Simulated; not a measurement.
Computed results, one entry a study.

### Ca3MnN3: parallel and opposed starts

The structure is orthorhombic, space group Cmcm (No. 63). The conventional cell has a = 8.365 Å, b = 10.221 Å, c = 5.020 Å, α = 90.00°, β = 90.00°, γ = 90.00°. Nearest to Ca lie 5 N at 2.41 to 2.75 Å. Ca has 5 N at 2.38 to 2.58 Å nearest. Mn has 3 N at 1.78 to 1.79 Å nearest. Nearest to N lie 1 Mn at 1.78 Å and 5 Ca at 2.48 to 2.75 Å. N has 1 Mn at 1.79 Å and 5 Ca at 2.38 to 2.52 Å nearest. Farther neighbours and most contacts between anions are not listed.

```yaml
method: LDA with U = 3.2 eV on Mn d; plane-wave spin-polarised DFT, collinear, default PAW files, self-consistent single point (and 2 further levels or steps)
program: unnamed code
settings_of_one_run: cutoff 420 eV, 4×4×6 k-mesh, Fermi-Dirac occupations, smearing width 0.02 eV, start orbitals atoms
cost: 3 runs, 7.2 min in all on 4 threads of Arm Neoverse V1, shared host (the runs of this entry)
notes: In doubt: couplings from runs with rigid moments are approximate, which bears on exchange couplings and what follows from them; warnings of the run leave room for a lower electronic state (in some of the runs), so energies may not be the lowest and differences between runs may mislead. The program’s warnings: other magnetic order. Functional: LDA with U = 3.2 eV on Mn d. Moments collapse or turn in other orders of this system. The cell is a computed entry of a database, at its computed volume; whether it is the phase that this substance takes at low temperature was not checked, so the results belong to this structure alone.
lowest_state_found: antiferromagnetic (initial ferro ++)
largest_site_moment_in_that_state: 1.66 μB
net_moment_a_cell_in_that_state: 0 μB
```

Of the runs that finished, the antiferromagnetic state from the start «ferro ++» lies lowest, with moments up to 1.66 μB. 1 of 2 starts lost or turned typed moments, so their energies belong to the state reached, not the one typed.

[Logs and program files are shortened in this print: banners, set-up blocks, solver, clock and traceback lines can be left out without a mark of their own.]

[Logs are printed without paths, hosts, clocks, repeated set-up lines and the standing remarks that a program may print on its own settings, such as how far it seeks lower states.]

[Hosts, paths, dates, database ids (printed as entryN), source tags and the programs' standing remarks are cut or masked in the printed files.]

[Where a cell is said to come from a database of computed structures, the database is the Materials Project.]
